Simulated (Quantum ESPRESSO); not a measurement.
# TiC (Fm-3m): what a setting does to the phonons

Which settings are enough for the phonons of TiC (Fm-3m)?

Main program and level: Quantum ESPRESSO 7.5; DFT LDA, scalar-relativistic, plane waves, PseudoDojo norm-conserving pseudopotentials.

The database entry behind the starting cell differs from later determinations by our own check (0.1 to 0.3 % short, probably kX units), so it need not match the best structure at ambient conditions.

### 1. Starting point

The structure is cubic, space group Fm-3m (No. 225). Conventional cell: a = 4.319 Å, b = 4.319 Å, c = 4.319 Å, α = 90.00°, β = 90.00°, γ = 90.00°. Ti has 6 C at 2.16 Å nearest. C has 6 Ti at 2.16 Å nearest. Farther neighbours are not listed.

Structure file:

```
CELL_PARAMETERS angstrom
-2.15930 0.00000 2.15930
0.00000 2.15930 2.15930
-2.15930 2.15930 0.00000
ATOMIC_POSITIONS crystal
Ti 0.00000 0.00000 0.00000
C 0.50000 0.50000 0.50000
```

### 2. A first look

Before anything dear is run, a loose run with smearing shows whether this is a metal and how far the cell is from rest.

File probe.in:

```
&CONTROL
  calculation = 'scf'
  prefix      = 'x'
  outdir      = './tmp'
  pseudo_dir  = './pseudo'
  tprnfor     = .true.
  tstress     = .true.
  verbosity   = 'high'
/
&SYSTEM
  ibrav       = 2
  celldm(1)   = 8.16097124
  nat         = 2
  ntyp        = 2
  ecutwfc     = 92.0
  occupations = 'smearing'
  smearing    = 'gaussian'
  degauss     = 0.01
/
&ELECTRONS
  conv_thr         = 1.0d-07
  mixing_beta      = 0.7
  electron_maxstep = 100
/
ATOMIC_SPECIES
 Ti     47.8670  Ti.upf
 C      12.0110  C.upf
ATOMIC_POSITIONS crystal
 Ti     0.000000000   0.000000000   0.000000000
 C      0.500000000   0.500000000   0.500000000
K_POINTS automatic
 8 8 8 0 0 0
```

The run is started by

```
$ OMP_NUM_THREADS=1 mpirun -n 8 pw.x -nk 8 -in probe.in > probe.out
```

What it wrote:

```text
[banners, grids, parts of the stress and lines that vanish by symmetry left out]
Program PWSCF v.7.5
     bravais-lattice index     =            2
     lattice parameter (alat)  =       8.1610  a.u.
[...]
kinetic-energy cutoff     =      92.0000  Ry
     charge density cutoff     =     368.0000  Ry
     scf convergence threshold =      1.0E-07
[...]
Exchange-correlation= SLA  PW   NOGX NOGC
                           (   1   4   0   0   0   0   0)
[...]
48 Sym. Ops., with inversion, found
[...]
(     0          1          0      )
                  (     0          0          1      )
[...]
(  0.0000000  1.0000000  0.0000000 )
                  (  0.0000000  0.0000000  1.0000000 )
[...]
(     1          0         -1      )
                  (     0          0         -1      )
[...]
(  0.0000000 -1.0000000  0.0000000 )
[...]
(     0          1         -1      )
                  (     0          1          0      )
[...]
( -1.0000000  0.0000000  0.0000000 )
                  (  0.0000000  1.0000000  0.0000000 )
[...]
number of k points=    29  Gaussian smearing, width (Ry)=  0.0100
[...]
End of self-consistent calculation
[...]
the Fermi energy is    14.5222 ev
!    total energy              =    -130.89477328 Ry
[...]
convergence has been achieved in  12 iterations
[...]
atom    1 type  1   force =     0.00000000    0.00000000   -0.00000000
     atom    2 type  2   force =     0.00000000    0.00000000    0.00000000
[...]
Total force =     0.000000     Total SCF correction =     0.000000
[...]
total   stress  (Ry/bohr**3)                   (kbar)     P=     -101.08
[...]
XML data file, charge density, pseudopotentials, collected wavefunctions

   JOB DONE.
```

It took 3 s on 8 MPI ranks of Arm Neoverse V1, shared host; 23 s of CPU time.

Numbers from this step:

* volume per atom: 10.07 Å³
* pressure: -10.11 GPa
* gap on the k-mesh: 0 eV

No gap opens on this mesh, so smearing is kept; the start stands at -10 GPa.

### 3. Relaxing the cell and atoms

The relaxation runs at a cutoff a fifth above that of the response, since stress converges more slowly with the basis than frequencies do. Forces and stress are brought to rest with tight thresholds.

File relax.in:

```
&CONTROL
  calculation   = 'vc-relax'
  prefix        = 'x'
  outdir        = './tmp'
  pseudo_dir    = './pseudo'
  tprnfor       = .true.
  tstress       = .true.
  forc_conv_thr = 2.0d-05
  etot_conv_thr = 1.0d-07
  nstep         = 40
/
&SYSTEM
  ibrav       = 2
  celldm(1)   = 8.16097124
  nat         = 2
  ntyp        = 2
  ecutwfc     = 110
  occupations = 'smearing'
  smearing    = 'mv'
  degauss     = 0.02
/
&ELECTRONS
  conv_thr         = 1.0d-11
  mixing_beta      = 0.7
  electron_maxstep = 100
/
&IONS
/
&CELL
  press_conv_thr = 0.2
/
ATOMIC_SPECIES
 Ti     47.8670  Ti.upf
 C      12.0110  C.upf
ATOMIC_POSITIONS crystal
 Ti     0.000000000   0.000000000   0.000000000
 C      0.500000000   0.500000000   0.500000000
K_POINTS automatic
 14 14 14 0 0 0
```

The run is started by

```
$ OMP_NUM_THREADS=1 mpirun -n 8 pw.x -nk 8 -in relax.in > relax.out
```

What it wrote:

```text
[banners, grids, parts of the stress and lines that vanish by symmetry left out]
[banner, memory and clock lines left out]
Program PWSCF v.7.5

[...]
kinetic-energy cutoff     =     110.0000  Ry
     charge density cutoff     =     440.0000  Ry
     scf convergence threshold =      1.0E-11
[...]
energy convergence thresh.=      1.0E-07
     force convergence thresh. =      2.0E-05
     press convergence thresh. =      2.0E-01
     Exchange-correlation= SLA  PW   NOGX NOGC
                           (   1   4   0   0   0   0   0)
[...]
48 Sym. Ops., with inversion, found
[...]
number of k points=   104  Marzari-Vanderbilt smearing, width (Ry)=  0.0200
[...]
End of self-consistent calculation
[...]
the Fermi energy is    14.5527 ev
!    total energy              =    -130.89482687 Ry
[...]
convergence has been achieved in  22 iterations
[...]
atom    1 type  1   force =    -0.00000000   -0.00000000    0.00000000
     atom    2 type  2   force =     0.00000000    0.00000000   -0.00000000
     Total force =     0.000000     Total SCF correction =     0.000000
[...]
total   stress  (Ry/bohr**3)                   (kbar)     P=     -101.69
[...]
number of bfgs steps    =   0
[...]
CELL_PARAMETERS (alat=  8.16097124)
[...]
ATOMIC_POSITIONS (crystal)
Ti               0.0000000000       -0.0000000000       -0.0000000000
C                0.5000000000        0.5000000000        0.5000000000
[...]
New effective cutoffs (rho, wfc):  454.20  113.90
[...]
End of self-consistent calculation
[...]
the Fermi energy is    15.4785 ev
!    total energy              =    -130.89645309 Ry
[...]
convergence has been achieved in  11 iterations
[...]
atom    1 type  1   force =    -0.00000000   -0.00000000    0.00000000
     atom    2 type  2   force =     0.00000000    0.00000000   -0.00000000
     Total force =     0.000000     Total SCF correction =     0.000000
[...]
total   stress  (Ry/bohr**3)                   (kbar)     P=       38.76
[...]
number of bfgs steps    =   1
[...]
CELL_PARAMETERS (alat=  8.16097124)
[...]
ATOMIC_POSITIONS (crystal)
Ti               0.0000000000       -0.0000000000       -0.0000000000
C                0.5000000000        0.5000000000        0.5000000000
[...]
New effective cutoffs (rho, wfc):  449.93  112.83
[...]
End of self-consistent calculation
[...]
the Fermi energy is    15.2236 ev
!    total energy              =    -130.89667840 Ry
[...]
convergence has been achieved in  11 iterations
[...]
atom    1 type  1   force =     0.00000000    0.00000000    0.00000000
     atom    2 type  2   force =    -0.00000000   -0.00000000   -0.00000000
     Total force =     0.000000     Total SCF correction =     0.000000
[...]
total   stress  (Ry/bohr**3)                   (kbar)     P=       -2.24
[...]
number of bfgs steps    =   2
[...]
CELL_PARAMETERS (alat=  8.16097124)
[...]
ATOMIC_POSITIONS (crystal)
[...]
New effective cutoffs (rho, wfc):  450.17  112.89
[...]
End of self-consistent calculation
[...]
the Fermi energy is    15.2376 ev
!    total energy              =    -130.89667919 Ry
[...]
convergence has been achieved in   9 iterations
[...]
atom    1 type  1   force =     0.00000000    0.00000000    0.00000000
     atom    2 type  2   force =     0.00000000    0.00000000    0.00000000
     Total force =     0.000000     Total SCF correction =     0.000000
[...]
total   stress  (Ry/bohr**3)                   (kbar)     P=       -0.05
[...]
number of bfgs steps    =   3
[...]
small trust_radius: resetting bfgs history
[...]
CELL_PARAMETERS (alat=  8.16097124)
[...]
ATOMIC_POSITIONS (crystal)
[...]
New effective cutoffs (rho, wfc):  450.17  112.89
[...]
End of self-consistent calculation
[...]
the Fermi energy is    15.2380 ev
!    total energy              =    -130.89667919 Ry
[...]
convergence has been achieved in   4 iterations
[...]
atom    1 type  1   force =     0.00000000    0.00000000   -0.00000000
     atom    2 type  2   force =     0.00000000   -0.00000000    0.00000000
     Total force =     0.000000     Total SCF correction =     0.000000
[...]
total   stress  (Ry/bohr**3)                   (kbar)     P=        0.02
[...]
bfgs converged in   5 scf cycles and   4 bfgs steps
[...]
End of BFGS Geometry Optimization
     Final enthalpy           =    -130.8966791868 Ry
     File ./tmp/x.bfgs deleted, as requested
[...]
CELL_PARAMETERS (alat=  8.16097124)
[...]
ATOMIC_POSITIONS (crystal)
Ti               0.0000000000       -0.0000000000       -0.0000000000
C                0.5000000000        0.5000000000        0.5000000000
[...]
Final scf calculation at the relaxed structure.
[...]
kinetic-energy cutoff     =     110.0000  Ry
     charge density cutoff     =     440.0000  Ry
     scf convergence threshold =      1.0E-13
[...]
press convergence thresh. =      2.0E-01
     Exchange-correlation= SLA  PW   NOGX NOGC
                           (   1   4   0   0   0   0   0)
[...]
48 Sym. Ops., with inversion, found
[...]
number of k points=   104  Marzari-Vanderbilt smearing, width (Ry)=  0.0200
[...]
End of self-consistent calculation
[...]
the Fermi energy is    15.2380 ev
!    total energy              =    -130.89667610 Ry
[...]
convergence has been achieved in  23 iterations
[...]
atom    1 type  1   force =     0.00000000   -0.00000000    0.00000000
     atom    2 type  2   force =    -0.00000000    0.00000000   -0.00000000
     Total force =     0.000000     Total SCF correction =     0.000000
[...]
total   stress  (Ry/bohr**3)                   (kbar)     P=        0.02
[...]
XML data file, charge density, pseudopotentials, collected wavefunctions
```

It took 56 s on 8 MPI ranks; 7.4 min of CPU time.

Relaxation path:

| step | energy less that of the first step (eV) | largest force (eV/Å) | pressure (GPa) | volume (Å³) |
| --- | --- | --- | --- | --- |
| 1 | 0.0000 | 0.0000 | -10.17 | 20.14 |
| 2 | -0.0221 | 0.0000 | 3.88 | 19.11 |
| 3 | -0.0252 | 0.0000 | -0.22 | 19.38 |
| 4 | -0.0252 | 0.0000 | -0.01 | 19.37 |
| 5 | -0.0252 | 0.0000 | 0.00 | 19.37 |
| 6 | -0.0252 | 0.0000 | 0.00 | 19.37 |

| conventional cell, symmetrised | before | after | change |
| --- | --- | --- | --- |
| a (Å) | 4.319 | 4.263 | -1.3 % |
| b (Å) | 4.319 | 4.263 | -1.3 % |
| c (Å) | 4.319 | 4.263 | -1.3 % |
| volume (Å³/atom) | 10.07 | 9.68 | -3.8 % |

The relaxed structure:

```
CELL_PARAMETERS angstrom
-2.13146 0.00000 2.13146
0.00000 2.13146 2.13146
-2.13146 2.13146 0.00000
ATOMIC_POSITIONS crystal
Ti 0.00000 0.00000 0.00000
C 0.50000 0.50000 0.50000
```

The last row of the table of steps is pw.x's closing run on a basis chosen anew for the final cell, so its energy can jump.

Read from the output:

```yaml
volume_per_atom: 9.683 Å³
pressure: 0.002 GPa
```

The volume changes by -3.8 % from the cell with which this run began.

### 4. Ground state

The response is built on this ground state, so it is converged far tighter than an energy would need. Smearing stays on, as the first look found no gap above 0.3 eV.

File scf.in:

```
&CONTROL
  calculation = 'scf'
  prefix      = 'x'
  outdir      = './tmp'
  pseudo_dir  = './pseudo'
  tprnfor     = .true.
  tstress     = .true.
/
&SYSTEM
  ibrav       = 2
  celldm(1)   = 8.05573418
  nat         = 2
  ntyp        = 2
  ecutwfc     = 92.0
  occupations = 'smearing'
  smearing    = 'mv'
  degauss     = 0.02
/
&ELECTRONS
  conv_thr         = 1.0d-12
  mixing_beta      = 0.7
  electron_maxstep = 100
/
ATOMIC_SPECIES
 Ti     47.8670  Ti.upf
 C      12.0110  C.upf
ATOMIC_POSITIONS crystal
 Ti     0.000000000   0.000000000   0.000000000
 C      0.500000000   0.500000000   0.500000000
K_POINTS automatic
 16 16 16 0 0 0
```

The run is started by

```
$ OMP_NUM_THREADS=1 mpirun -n 8 pw.x -nk 8 -in scf.in > scf.out
```

What it wrote:

```text
[banners, grids, parts of the stress and lines that vanish by symmetry left out]
[banner, memory and clock lines left out]
Program PWSCF v.7.5

[...]
kinetic-energy cutoff     =      92.0000  Ry
     charge density cutoff     =     368.0000  Ry
     scf convergence threshold =      1.0E-12
[...]
Exchange-correlation= SLA  PW   NOGX NOGC
                           (   1   4   0   0   0   0   0)
[...]
48 Sym. Ops., with inversion, found
[...]
number of k points=   145  Marzari-Vanderbilt smearing, width (Ry)=  0.0200
[...]
End of self-consistent calculation
[...]
the Fermi energy is    15.2508 ev
!    total energy              =    -130.89666318 Ry
[...]
convergence has been achieved in  22 iterations
[...]
atom    1 type  1   force =    -0.00000000   -0.00000000   -0.00000000
     atom    2 type  2   force =     0.00000000    0.00000000    0.00000000
     Total force =     0.000000     Total SCF correction =     0.000000
[...]
total   stress  (Ry/bohr**3)                   (kbar)     P=        0.15
[...]
XML data file, charge density, pseudopotentials, collected wavefunctions
```

Run time: 17 s. Hardware: 8 MPI ranks.

Numbers from this step:

| Property | Result |
| --- | --- |
| pressure | 0.015 GPa |

The cell stands at 0.015 GPa, close enough for phonons.

### 5. Linear response at Γ

At q = 0 one unit cell holds all displacements; symmetry groups them into irreducible representations that are solved one by one. With smeared occupations no response to a homogeneous field can be asked.

File ph.in:

```
phonons
&INPUTPH
  prefix       = 'x'
  outdir       = './tmp'
  fildyn       = 'g.dyn'
  tr2_ph       = 1.0d-18
  alpha_mix(1) = 0.4
  nmix_ph      = 8
/
0.000000000000 0.000000000000 0.000000000000
```

The run is started by

```
$ OMP_NUM_THREADS=1 mpirun -n 8 ph.x -nk 8 -in ph.in > ph.out
```

What it wrote:

```text
[banners, grids, parts of the stress and lines that vanish by symmetry left out]
[banner, memory and clock lines left out]
Program PHONON v.7.5

     ./tmp/x.save/

     IMPORTANT: XC functional enforced from input :
     Exchange-correlation= PW
                           (   1   4   0   0   0   0   0)
     Any further DFT definition will be discarded
     Please, verify this is what you really want

     G-vector sticks info

     Reading collected, re-writing distributed wavefunctions in ./tmp/

     Number and degeneracy of irreps per q-point
       N         xq(1)         xq(2)         xq(3)   N irreps
       1   0.000000000   0.000000000   0.000000000       2
        3   3

     Calculation of q =    0.0000000   0.0000000   0.0000000

     phonons

     bravais-lattice index     =            2
     lattice parameter (alat)  =       8.0557  a.u.
     unit-cell volume          =     130.6939 (a.u.)^3
     number of atoms/cell      =            2
     number of atomic types    =            2
     kinetic-energy cut-off    =      92.0000  Ry
     charge density cut-off    =     368.0000  Ry
     convergence threshold     =      1.0E-18
     beta                      =       0.4000
     number of iterations used =            8
     Exchange-correlation= PW
                           (   1   4   0   0   0   0   0)

     celldm(1)=    8.05573  celldm(2)=    0.00000  celldm(3)=    0.00000
     celldm(4)=    0.00000  celldm(5)=    0.00000  celldm(6)=    0.00000

     crystal axes: (cart. coord. in units of alat)
               a(1) = ( -0.5000  0.0000  0.5000 )
               a(2) = (  0.0000  0.5000  0.5000 )
               a(3) = ( -0.5000  0.5000  0.0000 )

     reciprocal axes: (cart. coord. in units 2 pi/alat)
               b(1) = ( -1.0000 -1.0000  1.0000 )
               b(2) = (  1.0000  1.0000  1.0000 )
               b(3) = ( -1.0000  1.0000 -1.0000 )

     Atoms inside the unit cell:

     Cartesian axes

     site n.  atom      mass           positions (alat units)
        1  Ti     47.8670   tau(    1) = (    0.00000    0.00000    0.00000  )
        2  C      12.0110   tau(    2) = (   -0.50000    0.50000    0.50000  )

     Computing dynamical matrix for
                    q = (   0.0000000   0.0000000   0.0000000 )

     49 Sym.Ops. (with q -> -q+G )

     G cutoff =  604.9205  (  15593 G-vectors)     FFT grid: ( 36, 36, 36)

     number of k points=   145  Marzari-Vanderbilt smearing, width (Ry)=  0.0200

     PseudoPot. # 1 for Ti read from file:
     ./pseudo/Ti.upf
     Pseudo is Norm-conserving + core correction, Zval = 12.0
     Using radial grid of 1568 points,  6 beta functions with:
                l(1) =   0
                l(2) =   0
                l(3) =   1
                l(4) =   1
                l(5) =   2
                l(6) =   2

     PseudoPot. # 2 for C  read from file:
     ./pseudo/C.upf
     Pseudo is Norm-conserving + core correction, Zval =  4.0
     Using radial grid of 1234 points,  4 beta functions with:
                l(1) =   0
                l(2) =   0
                l(3) =   1
                l(4) =   1

     Mode symmetry, O_h (m-3m)  point group:

     Atomic displacements:
     There are    2 irreducible representations

     Representation     1      3 modes -  To be done

     Representation     2      3 modes -  To be done

     Alpha used in Ewald sum =   2.8000

     Representation #   1 modes #   1   2   3

     Self-consistent Calculation
      iter #   1   av.it.:   7.5
      thresh= 1.000E-02 alpha_mix =  0.400 |ddv_scf|^2 =  2.032E-07
      iter #   2   av.it.:  13.9
      thresh= 4.507E-05 alpha_mix =  0.400 |ddv_scf|^2 =  2.481E-08
      iter #   3   av.it.:  14.2
      thresh= 1.575E-05 alpha_mix =  0.400 |ddv_scf|^2 =  3.983E-10
      iter #   4   av.it.:  14.2
      thresh= 1.996E-06 alpha_mix =  0.400 |ddv_scf|^2 =  2.762E-11
      iter #   5   av.it.:  14.4
      thresh= 5.255E-07 alpha_mix =  0.400 |ddv_scf|^2 =  9.787E-14
      iter #   6   av.it.:  13.7
      thresh= 3.128E-08 alpha_mix =  0.400 |ddv_scf|^2 =  2.601E-14
      iter #   7   av.it.:  14.6
      thresh= 1.613E-08 alpha_mix =  0.400 |ddv_scf|^2 =  4.438E-17
      iter #   8   av.it.:  15.3
      thresh= 6.662E-10 alpha_mix =  0.400 |ddv_scf|^2 =  9.553E-19

     End of self-consistent calculation

     Convergence has been achieved

     Representation #   2 modes #   4   5   6

     Self-consistent Calculation
      iter #   1   av.it.:   9.7
      thresh= 1.000E-02 alpha_mix =  0.400 |ddv_scf|^2 =  4.584E-06
      iter #   2   av.it.:  13.9
      thresh= 2.141E-04 alpha_mix =  0.400 |ddv_scf|^2 =  2.817E-07
      iter #   3   av.it.:  14.1
      thresh= 5.307E-05 alpha_mix =  0.400 |ddv_scf|^2 =  4.370E-09
      iter #   4   av.it.:  15.1
      thresh= 6.610E-06 alpha_mix =  0.400 |ddv_scf|^2 =  2.751E-11
      iter #   5   av.it.:  14.3
      thresh= 5.245E-07 alpha_mix =  0.400 |ddv_scf|^2 =  4.594E-12
      iter #   6   av.it.:  14.6
      thresh= 2.143E-07 alpha_mix =  0.400 |ddv_scf|^2 =  1.547E-13
      iter #   7   av.it.:  15.2
      thresh= 3.933E-08 alpha_mix =  0.400 |ddv_scf|^2 =  1.310E-16
      iter #   8   av.it.:  13.8
      thresh= 1.144E-09 alpha_mix =  0.400 |ddv_scf|^2 =  3.504E-17
      iter #   9   av.it.:  14.5
      thresh= 5.920E-10 alpha_mix =  0.400 |ddv_scf|^2 =  7.437E-20

     End of self-consistent calculation

     Convergence has been achieved

     Number of q in the star =    1
     List of q in the star:
          1   0.000000000   0.000000000   0.000000000

     Diagonalizing the dynamical matrix

     q = (    0.000000000   0.000000000   0.000000000 )

 **************************************************************************
     freq (    1) =       0.044674 [THz] =       1.490154 [cm-1]
     freq (    2) =       0.044674 [THz] =       1.490154 [cm-1]
     freq (    3) =       0.044674 [THz] =       1.490154 [cm-1]
     freq (    4) =      16.553434 [THz] =     552.163112 [cm-1]
     freq (    5) =      16.553434 [THz] =     552.163112 [cm-1]
     freq (    6) =      16.553434 [THz] =     552.163112 [cm-1]
 **************************************************************************

     Mode symmetry, O_h (m-3m)  point group:

     freq (   1-   3) =          1.5  [cm-1]   --> T_1u G_15  G_4- I
     freq (   4-   6) =        552.2  [cm-1]   --> T_1u G_15  G_4- I
```

Wall time 1.9 min (8 MPI ranks).

Numbers from this step:

| Property | Result |
| --- | --- |
| largest acoustic frequency at the zone centre before the sum rule | 1.49 cm⁻¹ |
| highest optical zone-centre mode (no LO-TO term) | 552.2 cm⁻¹ |
| lowest optical zone-centre mode | 552.2 cm⁻¹ |

The acoustic modes at Γ come out as far as 1.5 cm⁻¹ from zero, where they should vanish, a small numerical error.

(Part 1 of 3 ends here.)

[Host names and launcher messages were left out of these logs when they were recorded.]

[Logs are printed without paths, hosts, clocks, repeated set-up lines and the standing remarks that a program may print on its own settings, such as how far it seeks lower states.]

[Hosts, paths, dates, database ids (printed as entryN), source tags and the programs' standing remarks are cut or masked in the printed files.]
